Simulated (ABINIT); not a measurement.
InS (Pnnm), treated twice.

The database entry behind the starting cell differs from later determinations by our own check (old, unrefined inner coordinates), so it need not match the best structure at ambient conditions.

```xyz
8
Lattice="4.4430 0.0000 0.0000 0.0000 10.6420 0.0000 0.0000 0.0000 3.9400" Properties=species:S:1:pos:R:3 pbc="T T T"
In    0.5554    1.2877    0.0000
In    3.8876    9.3543    0.0000
In    2.7769    4.0333    1.9700
In    1.6661    6.6087    1.9700
S     4.4208    3.7779    0.0000
S     0.0222    6.8641    0.0000
S     2.1993    1.5431    1.9700
S     2.2437    9.0989    1.9700
```

The cell and positions come from the Crystallography Open Database and are kept as given unless a step says otherwise.

The first (ABINIT, G0W0 on LDA, norm-conserving files, 4×1×4 mesh, 155 bands, screening to 89.8 eV, Godby-Needs plasmon pole) moved the gap on the mesh from 1.44 eV to 2.27 eV.

What gap does the second give (ABINIT, evGW0 on LDA, norm-conserving files, 4×1×4 mesh, 155 bands, screening to 89.8 eV, Godby-Needs plasmon pole, carried to self-consistency)?

2.35 eV, that is +0.08 eV from the first. Updating the levels in G widens the gap a little.

A denser mesh or path gives a starting gap of 0.55 eV: the GW mesh misses a band edge, so its gaps are not the fundamental one.

The 4×1×4 mesh is coarse for this cell, which bears on the long-range parts of exchange and screening.

Wall times in the study that this comes from, which may hold more runs than are used here (ABINIT, LDA, InS, 8 atoms, cutoff 33 Ha), all on 4 MPI ranks of Arm Neoverse V1, shared host:

| run | k-mesh | bands | screening cutoff | frequencies | runs | wall time |
| --- | --- | --- | --- | --- | --- | --- |
| SCF | 4×2×4 | – | – | – | 1 | 2.9 min |
| states at fixed density | 4×1×4 | 169 | – | – | 1 | 4 min |
| screening | 4×1×4 | 155 | 3.3 Ha | plasmon pole | 1 | 5.8 min |
| G0W0 self-energy | 4×1×4 | 155 | 3.3 Ha | plasmon pole | 1 | 27 s |
| evGW0 self-energy, one cycle | 4×1×4 | 155 | 3.3 Ha | plasmon pole | 4 | 10 min each |

Each time is that of one step. Some steps read the files of earlier runs, which need not all be listed here.

[Paths, hosts, dates, memory and timing lines, banners, echoed tables and standing remarks are left out of the program output.]

[Logs are printed without paths, hosts, clocks, repeated set-up lines and the standing remarks that a program may print on its own settings, such as how far it seeks lower states.]

[Runs of the session that timed out or met a known fault of the program may be left out.]

[Hosts, paths, dates, database ids (printed as entryN), source tags and the programs' standing remarks are cut or masked in the printed files.]

[G0W0 gaps are taken among the corrected bands and points alone; a level outside them can change the order at an edge.]

[Where the unnamed code stands beside ABINIT at settings called matched, ABINIT's density can come from a denser mesh and the files from another edition; pairs whose starting gaps differed by over 0.03 eV were left out, so agreement reads better than it is.]
